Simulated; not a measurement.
# BPO4 (I-4) (96 atoms) under strain, part 2 of 3

How stiff is BPO4 (I-4) (96 atoms), and how do its levels respond to strain?

Kohn-Sham DFT, LDA, PAW (set soft_2), plane waves.

The cell: 16 B, 16 P and 64 O. Sampling is at Γ alone.

So far. Step 2 (Single point at the start): The r.m.s. force at the start is 0.77 eV/Å. Step 3 (Cell and atoms relaxed): The relaxation converged after 6 steps, with a largest force component of 5.2e-4 eV/Å.

The database entry behind the starting cell is an old determination (1934), so it need not match the best structure at ambient conditions.

## (5) Volume -3 %

The relaxed cell is scaled evenly and the atoms are relaxed again; the stress at the end gives one point of P(V).

input.yaml

```yaml
crystal:
  lattice:
    - [8.54914, -3.0e-05, 3.0e-05]
    - [-3.0e-05, 8.54915, -8.0e-05]
    - [5.0e-05, -0.00012, 13.107]
  atoms:
    [... the 96 atom lines of step 4 ...]
kpoints:
  mp_grid: { grid: [1, 1, 1] }
hamiltonian:
  xc: lda
scf:
  occupations: { method: fixed }
output:
  forces: true
  eigenvalues: true
  stress: true
relax:
  f_tol: 0.05
  max_steps: 70
```

The run is started by

```
$ dft run input.yaml --threads 4 --pin off --max-ram 8192MiB --backend cpu --events-out ev --progress --plain --runs-dir out
```

Numbers of over 12 decimals in the logs are rounded to 6 here.

The program printed:

```text
[...]
Warning: output.stress: scf.convergence.dr2_threshold = 1e-7 eV (the SCF's general default) is looser than the 9.6e-9 eV advised for a printed stress (1e-10 eV for each atom of the cell: 96). What an SCF threshold leaves in a stress goes as its square root, and in the free energy as the threshold itself, and one threshold admits the most on a small cell: [...]
[...]
Crystal: 96 atoms, lattice volume = 957.963 Å³
Basis set: ecut = 420 eV, 18675 PW (Γ)
Bands: 352, of which v1, the nominal top of the filled ones, is band 256 counted from 1 (255 counted from 0)
Symmetry: 1 space group operations
[...]
k-points: 1
[...]
SCF iter   1: F=—  HF=-49616.698356 eV  |F-HF|=—  |Δ(HF+E_count)|=         —  Δρ=1.33e-2  dr2=1.35e0  ethr=1.77e-3  ⟨swp⟩=6.0  Hψ=1413  notcnv=0  defer=92
[...]
SCF iter   6: F=-49616.288514 eV  HF=-49616.288515 eV  |F-HF|=6.68e-7  |Δ(HF+E_count)|=   3.11e-6  Δρ=1.68e-5  dr2=2.04e-6  ethr=3.20e-9  ⟨swp⟩=22.0  Hψ=3182  notcnv=0
SCF 1 converged in 6 iterations: F = -49616.288514 eV  dr2 = 2.04e-6
[...]
relax step   1: F+E_penalty+E_count = -49616.28851438 eV  Δ(F+E_penalty+E_count) = +0.000e0 eV  max|allowed force component| = 4.702e-1 eV/Å  Δτ_max = 0.0000 Å  (6 SCF iters, dr2 threshold 6.25e-5 eV, accepted)
[...]
relax step   2: F+E_penalty+E_count = -49616.50523441 eV  Δ(F+E_penalty+E_count) = -2.167e-1 eV  max|allowed force component| = 3.496e-1 eV/Å  Δτ_max = 0.0081 Å  (5 SCF iters, dr2 threshold 1.38e-5 eV, accepted)
[...]
relax step   3: F+E_penalty+E_count = -49616.76997999 eV  Δ(F+E_penalty+E_count) = -2.647e-1 eV  max|allowed force component| = 9.170e-3 eV/Å  Δτ_max = 0.0237 Å  (6 SCF iters, dr2 threshold 7.64e-6 eV, accepted)
[...]
relax step   4: F+E_penalty+E_count = -49616.76998012 eV  Δ(F+E_penalty+E_count) = -1.286e-7 eV  max|allowed force component| = 9.092e-3 eV/Å  Δτ_max = 0.0000 Å  (3 SCF iters, accepted)
SCF converged after 3 iterations
Free energy (F): -49616.769980 eV
[...]
Internal energy: -49616.769980 eV  (E = F + TS)
E sigma→0 (E₀):  -49616.769980 eV
Fermi energy:    3.139896 eV
[...]
--- Forces (eV/Å), atoms counted from 1 ---
  atom   1  B      0.00371515     0.00040928    -0.00294716
  atom   2  B      0.00019728     0.00271176    -0.00398908
  atom   3  P      0.00048809     0.00567045     0.00048621
  atom   4  P     -0.00129755     0.00017324     0.00005004
  atom   5  O     -0.00764006    -0.00301729     0.00087973
  atom   6  O      0.00531763    -0.00278889     0.00545346
  atom   7  O     -0.00346547     0.00629405    -0.00058251
  atom   8  O     -0.00129156    -0.00511605    -0.00453147
  atom   9  O     -0.00569390    -0.00284136     0.00095560
  atom  10  O      0.00805757    -0.00195780     0.00521344
  atom  11  O      0.00444029     0.00850547    -0.00677703
  atom  12  O      0.00216764    -0.00639478    -0.00198344
  atom  13  B     -0.00184217    -0.00201926    -0.00127220
  atom  14  B     -0.00087650     0.00086229    -0.00048330
[...]
atom  95  O      0.00051805     0.00897973    -0.00399373
  atom  96  O     -0.00020571    -0.00702435    -0.00367629
  max |Σ_I F_I| component: 1.35e-5 eV/Å
--- Stress (GPa, compression-positive) ---
        1.544660      -0.000566      -0.000790
       -0.000567       1.544073       0.001460
       -0.000790       0.001460       2.606066
  P = ⅓ Tr σ = 1.8983 GPa (18.983 kbar)
--- Band table (eV) ---
[...]
--- Relaxed structure (4 steps of the walk, 4 accepted, 0 SCFs on fresh bases) ---
  F+E_penalty+E_count = -49616.76998012 eV   max|allowed force component| = 9.092e-3 eV/Å
  atoms:
    - { symbol: B, position: [0.000189078, 0.250167, 0.124953] }
    - { symbol: B, position: [0.250194, 0.000161092, 0.374957] }
    - { symbol: P, position: [0.000195483, 0.000157729, 0.999950] }
    - { symbol: P, position: [0.250191, 0.250173, 0.249950] }
[...]
- { symbol: O, position: [0.620095, 0.824266, 0.686447] }
```

It took 21 s on 4 threads of Intel Xeon Platinum 8488C (Sapphire Rapids), shared host; peak memory 1.2 GiB; 76 s of CPU time.

The program notes that the SCF threshold is loose for the stress.

The relaxation converged after 4 steps, 0.481 eV below its start, with a largest force component of 0.0091 eV/Å.

Volume -3 %: the energy stands 0.209 eV above that of the reference, at a pressure of 1.90 GPa.

## (6) Volume +3 %

The relaxed cell is scaled to another volume.

Input and log are left out; they have the form of those shown for this kind of step.

It took 22 s on 4 threads of Intel Xeon Platinum 8488C (Sapphire Rapids), shared host; peak memory 1.3 GiB.

The relaxation converged after 4 steps, 0.434 eV below its start, with a largest force component of 0.0052 eV/Å.

Volume +3 %: the energy stands 0.158 eV above that of the reference, at a pressure of -1.80 GPa.

## (7) Volume -6 %

The relaxed cell is scaled to another volume.

Input and log are left out; they have the form of those shown for this kind of step.

Wall time 21 s (4 threads of Intel Xeon Platinum 8488C (Sapphire Rapids), shared host); peak memory 1.2 GiB.

The relaxation converged after 4 steps, 2.04 eV below its start, with a largest force component of 0.020 eV/Å.

Volume -6 %: the energy stands 0.762 eV above that of the reference, at a pressure of 4.09 GPa.

## (8) Volume +6 %

The relaxed cell is scaled to another volume.

input.yaml, the sections that differ from step 5:

```yaml
crystal:
  lattice:
    - [8.80576, -3.0e-05, 3.0e-05]
    - [-3.0e-05, 8.80577, -8.0e-05]
    - [5.0e-05, -0.00012, 13.50044]
  atoms:
    [... the 96 atom lines of step 4 ...]
# kpoints, hamiltonian, scf, output, relax: as in step 5
```

The program printed:

```text
[...]
Crystal: 96 atoms, lattice volume = 1046.844 Å³
Basis set: ecut = 420 eV, 20445 PW (Γ)
Bands: 352, of which v1, the nominal top of the filled ones, is band 256 counted from 1 (255 counted from 0)
Symmetry: 1 space group operations
[...]
k-points: 1
[...]
SCF iter   1: F=—  HF=-49615.115452 eV  |F-HF|=—  |Δ(HF+E_count)|=         —  Δρ=1.29e-2  dr2=1.42e0  ethr=1.77e-3  ⟨swp⟩=5.0  Hψ=1404  notcnv=0  defer=93
[...]
SCF iter   5: F=—  HF=-49614.688279 eV  |F-HF|=—  |Δ(HF+E_count)|=   1.56e-4  Δρ=7.09e-5  dr2=4.21e-5  ethr=8.60e-8  ⟨swp⟩=2.0  Hψ=511  notcnv=0  defer=93
SCF iter   6: F=-49614.688276 eV  HF=-49614.688286 eV  |F-HF|=9.97e-6  |Δ(HF+E_count)|=   6.97e-6  Δρ=4.26e-5  dr2=1.36e-5  ethr=8.23e-9  ⟨swp⟩=22.0  Hψ=2606  notcnv=0
SCF 1 converged in 6 iterations: F = -49614.688276 eV  dr2 = 1.36e-5
[...]
relax step   1: F+E_penalty+E_count = -49614.68827565 eV  Δ(F+E_penalty+E_count) = +0.000e0 eV  max|allowed force component| = 7.857e-1 eV/Å  Δτ_max = 0.0000 Å  (6 SCF iters, dr2 threshold 6.25e-5 eV, accepted)
[...]
relax step   2: F+E_penalty+E_count = -49615.44877176 eV  Δ(F+E_penalty+E_count) = -7.605e-1 eV  max|allowed force component| = 5.700e-1 eV/Å  Δτ_max = 0.0174 Å  (5 SCF iters, dr2 threshold 3.86e-5 eV, accepted)
[...]
relax step   3: F+E_penalty+E_count = -49616.33029088 eV  Δ(F+E_penalty+E_count) = -8.815e-1 eV  max|allowed force component| = 2.163e-2 eV/Å  Δτ_max = 0.0470 Å  (6 SCF iters, dr2 threshold 2.03e-5 eV, accepted)
[...]
relax step   4: F+E_penalty+E_count = -49616.33029152 eV  Δ(F+E_penalty+E_count) = -6.406e-7 eV  max|allowed force component| = 2.175e-2 eV/Å  Δτ_max = 0.0000 Å  (4 SCF iters, accepted)
SCF converged after 4 iterations
Free energy (F): -49616.330292 eV
[...]
Internal energy: -49616.330292 eV  (E = F + TS)
E sigma→0 (E₀):  -49616.330292 eV
Fermi energy:    2.198301 eV
[...]
Σ components = -49616.330292   (vs F -49616.330292, Δ=0.00e0)
--- Forces (eV/Å), atoms counted from 1 ---
  atom   1  B     -0.00119581    -0.00030852     0.00116355
  atom   2  B     -0.00217335    -0.00419024    -0.00091596
  atom   3  P     -0.00124791     0.00167921    -0.00206074
  atom   4  P     -0.00252327     0.00438064     0.00047725
[...]
atom  96  O     -0.01169082    -0.00797877    -0.01965286
  max |Σ_I F_I| component: 2.05e-5 eV/Å
--- Stress (GPa, compression-positive) ---
       -2.765278       0.000820       0.000967
        0.000818      -2.766171       0.000085
        0.000967       0.000085      -4.681363
  P = ⅓ Tr σ = -3.4043 GPa (-34.043 kbar)
--- Band table (eV) ---
[...]
--- Relaxed structure (4 steps of the walk, 4 accepted, 0 SCFs on fresh bases) ---
  F+E_penalty+E_count = -49616.33029152 eV   max|allowed force component| = 2.175e-2 eV/Å
  atoms:
    - { symbol: B, position: [0.00020579, 0.250172, 0.124945] }
    - { symbol: B, position: [0.250204, 0.000180991, 0.374947] }
    - { symbol: P, position: [0.000203499, 0.000167213, 0.999954] }
    - { symbol: P, position: [0.250209, 0.250168, 0.249946] }
[...]
- { symbol: O, position: [0.620793, 0.813315, 0.686473] }
```

Run time: 24 s. Hardware: 4 threads; peak memory 1.3 GiB; 87 s of CPU time.

The relaxation converged after 4 steps, 1.64 eV below its start, with a largest force component of 0.022 eV/Å.

Volume +6 %: the energy stands 0.648 eV above that of the reference, at a pressure of -3.40 GPa.

## (9) Volume -10 %

The relaxed cell is scaled to another volume.

Input and log are left out; they have the form of those shown for this kind of step.

Run time: 23 s. Hardware: 4 threads of Intel Xeon Platinum 8488C (Sapphire Rapids), shared host; peak memory 1.2 GiB.

The relaxation converged after 4 steps, 6.10 eV below its start, with a largest force component of 0.0036 eV/Å.

Volume -10 %: the energy stands 2.27 eV above that of the reference, at a pressure of 8.02 GPa.

## (10) Stretched by 1 % along x

The relaxed cell is strained along x alone, which gives the stiffness along x and its coupling to y and z.

input.yaml, the sections that differ from step 8:

```yaml
crystal:
  lattice:
    - [8.72274, -3.0e-05, 3.0e-05]
    - [-3.0e-05, 8.63639, -8.0e-05]
    - [5.0e-05, -0.00012, 13.24075]
  atoms:
    [... the 96 atom lines of step 4 ...]
# kpoints, hamiltonian, scf, output, relax: as in step 8
```

The program printed:

```text
[...]
Crystal: 96 atoms, lattice volume = 997.465 Å³
Basis set: ecut = 420 eV, 19557 PW (Γ)
Bands: 352, of which v1, the nominal top of the filled ones, is band 256 counted from 1 (255 counted from 0)
Symmetry: 1 space group operations
[...]
k-points: 1
[...]
SCF iter   1: F=—  HF=-49617.287038 eV  |F-HF|=—  |Δ(HF+E_count)|=         —  Δρ=1.31e-2  dr2=1.38e0  ethr=1.77e-3  ⟨swp⟩=6.0  Hψ=1413  notcnv=0  defer=92
[...]
SCF iter   5: F=—  HF=-49616.870394 eV  |F-HF|=—  |Δ(HF+E_count)|=   1.26e-4  Δρ=1.01e-4  dr2=7.64e-5  ethr=8.44e-8  ⟨swp⟩=3.0  Hψ=538  notcnv=0  defer=94
SCF iter   6: F=-49616.870381 eV  HF=-49616.870388 eV  |F-HF|=6.69e-6  |Δ(HF+E_count)|=   6.57e-6  Δρ=4.21e-5  dr2=1.27e-5  ethr=1.22e-8  ⟨swp⟩=21.0  Hψ=2623  notcnv=0
SCF 1 converged in 6 iterations: F = -49616.870381 eV  dr2 = 1.27e-5
[...]
relax step   1: F+E_penalty+E_count = -49616.87038101 eV  Δ(F+E_penalty+E_count) = +0.000e0 eV  max|allowed force component| = 2.951e-1 eV/Å  Δτ_max = 0.0000 Å  (6 SCF iters, dr2 threshold 6.25e-5 eV, accepted)
[...]
relax step   2: F+E_penalty+E_count = -49616.90613579 eV  Δ(F+E_penalty+E_count) = -3.575e-2 eV  max|allowed force component| = 1.818e-1 eV/Å  Δτ_max = 0.0035 Å  (4 SCF iters, dr2 threshold 5.44e-6 eV, accepted)
[...]
relax step   3: F+E_penalty+E_count = -49616.94306479 eV  Δ(F+E_penalty+E_count) = -3.693e-2 eV  max|allowed force component| = 8.186e-3 eV/Å  Δτ_max = 0.0092 Å  (7 SCF iters, accepted)
SCF converged after 7 iterations
Free energy (F): -49616.943065 eV
[...]
Internal energy: -49616.943065 eV  (E = F + TS)
E sigma→0 (E₀):  -49616.943065 eV
Fermi energy:    2.687583 eV
[...]
Σ components = -49616.943065   (vs F -49616.943065, Δ=0.00e0)
--- Forces (eV/Å), atoms counted from 1 ---
  atom   1  B     -0.00038253    -0.00026627    -0.00205237
  atom   2  B     -0.00007762    -0.00009815    -0.00172331
  atom   3  P     -0.00006957    -0.00033568    -0.00776650
  atom   4  P      0.00021466    -0.00003314    -0.00735426
[...]
atom  96  O     -0.00018975    -0.00277817     0.00148419
  max |Σ_I F_I| component: 4.89e-5 eV/Å
--- Stress (GPa, compression-positive) ---
       -1.494544       0.014809      -0.000449
        0.014809       0.385052       0.001222
       -0.000449       0.001222      -0.438948
  P = ⅓ Tr σ = -0.5161 GPa (-5.161 kbar)
--- Band table (eV) ---
[...]
--- Relaxed structure (3 steps of the walk, 3 accepted, 0 SCFs on fresh bases) ---
  F+E_penalty+E_count = -49616.94306479 eV   max|allowed force component| = 8.186e-3 eV/Å
  atoms:
    - { symbol: B, position: [0.000200184, 0.250171, 0.125183] }
    - { symbol: B, position: [0.250194, 0.000165259, 0.375182] }
    - { symbol: P, position: [0.000199609, 0.000166861, 0.999635] }
    - { symbol: P, position: [0.250198, 0.250166, 0.249633] }
[...]
- { symbol: O, position: [0.620486, 0.819388, 0.686438] }
```

Wall time 19 s (4 threads); peak memory 1.2 GiB.

The relaxation converged after 3 steps, 0.0727 eV below its start, with a largest force component of 0.0082 eV/Å.

Stretched by 1 % along x: the energy stands 0.0357 eV above that of the reference, at a pressure of -0.516 GPa.

## (11) Compressed by 1 % along x

The relaxed cell is strained along x alone, which gives the stiffness along x and its coupling to y and z.

input.yaml, as its differences from that of step 10:

```diff
@@ -2,3 +2,3 @@
   lattice:
-    - [8.72274, -3.0e-05, 3.0e-05]
+    - [8.55002, -3.0e-05, 3.0e-05]
     - [-3.0e-05, 8.63639, -8.0e-05]
```

The program printed:

```text
[...]
Crystal: 96 atoms, lattice volume = 977.714 Å³
Basis set: ecut = 420 eV, 19137 PW (Γ)
Bands: 352, of which v1, the nominal top of the filled ones, is band 256 counted from 1 (255 counted from 0)
Symmetry: 1 space group operations
[...]
k-points: 1
[...]
SCF iter   1: F=—  HF=-49617.266104 eV  |F-HF|=—  |Δ(HF+E_count)|=         —  Δρ=1.32e-2  dr2=1.36e0  ethr=1.77e-3  ⟨swp⟩=6.0  Hψ=1413  notcnv=0  defer=92
[...]
SCF iter   6: F=-49616.854807 eV  HF=-49616.854812 eV  |F-HF|=4.43e-6  |Δ(HF+E_count)|=   4.89e-6  Δρ=3.59e-5  dr2=9.03e-6  ethr=1.11e-8  ⟨swp⟩=22.0  Hψ=2603  notcnv=0
SCF 1 converged in 6 iterations: F = -49616.854807 eV  dr2 = 9.03e-6
[...]
relax step   1: F+E_penalty+E_count = -49616.85480712 eV  Δ(F+E_penalty+E_count) = +0.000e0 eV  max|allowed force component| = 3.183e-1 eV/Å  Δτ_max = 0.0000 Å  (6 SCF iters, dr2 threshold 6.25e-5 eV, accepted)
[...]
relax step   2: F+E_penalty+E_count = -49616.89169921 eV  Δ(F+E_penalty+E_count) = -3.689e-2 eV  max|allowed force component| = 1.943e-1 eV/Å  Δτ_max = 0.0034 Å  (4 SCF iters, dr2 threshold 6.33e-6 eV, accepted)
[...]
relax step   3: F+E_penalty+E_count = -49616.92959639 eV  Δ(F+E_penalty+E_count) = -3.790e-2 eV  max|allowed force component| = 8.111e-3 eV/Å  Δτ_max = 0.0091 Å  (7 SCF iters, accepted)
SCF converged after 7 iterations
Free energy (F): -49616.929596 eV
[...]
Internal energy: -49616.929596 eV  (E = F + TS)
E sigma→0 (E₀):  -49616.929596 eV
Fermi energy:    2.910325 eV
[...]
--- Forces (eV/Å), atoms counted from 1 ---
  atom   1  B      0.00108717     0.00140987     0.00682332
  atom   2  B      0.00032199     0.00044702     0.00581202
  atom   3  P      0.00100437    -0.00050148     0.00357139
  atom   4  P      0.00016150     0.00032125     0.00293172
  atom   5  O      0.00098085    -0.00663369    -0.00246019
  atom   6  O     -0.00052928     0.00619381    -0.00214684
  atom   7  O     -0.00178353    -0.00181452    -0.00250767
  atom   8  O      0.00232177     0.00160948    -0.00216805
  atom   9  O      0.00021682    -0.00598249    -0.00221691
  atom  10  O     -0.00081301     0.00705008    -0.00271222
  atom  11  O     -0.00015657    -0.00029565    -0.00401809
  atom  12  O      0.00035347     0.00056318    -0.00358120
  atom  13  B     -0.00124166    -0.00100499     0.00640571
  atom  14  B      0.00048997    -0.00063726     0.00757003
[...]
atom  95  O     -0.00038089    -0.00028738    -0.00380479
  atom  96  O      0.00024922     0.00028876    -0.00372862
  max |Σ_I F_I| component: 8.99e-5 eV/Å
--- Stress (GPa, compression-positive) ---
        1.462080      -0.015206      -0.000347
       -0.015208      -0.409185       0.001238
       -0.000347       0.001238       0.465438
  P = ⅓ Tr σ = 0.5061 GPa (5.061 kbar)
--- Band table (eV) ---
[...]
--- Relaxed structure (3 steps of the walk, 3 accepted, 0 SCFs on fresh bases) ---
  F+E_penalty+E_count = -49616.92959639 eV   max|allowed force component| = 8.111e-3 eV/Å
  atoms:
    - { symbol: B, position: [0.000195278, 0.250162, 0.124699] }
    - { symbol: B, position: [0.250193, 0.000167134, 0.374703] }
    - { symbol: P, position: [0.000187843, 0.000167684, 1.000266] }
    - { symbol: P, position: [0.250197, 0.250162, 0.250269] }
[...]
- { symbol: O, position: [0.620227, 0.821757, 0.686405] }
```

It took 18 s on 4 threads; peak memory 1.2 GiB; 65 s of CPU time.

The relaxation converged after 3 steps, 0.0748 eV below its start, with a largest force component of 0.0081 eV/Å.

Compressed by 1 % along x: the energy stands 0.0491 eV above that of the reference, at a pressure of 0.506 GPa.

[end of part 2 of 3]

[Logs are printed without paths, hosts, clocks, repeated set-up lines and the standing remarks that a program may print on its own settings, such as how far it seeks lower states.]

[Hosts, paths, dates, database ids (printed as entryN), source tags and the programs' standing remarks are cut or masked in the printed files.]
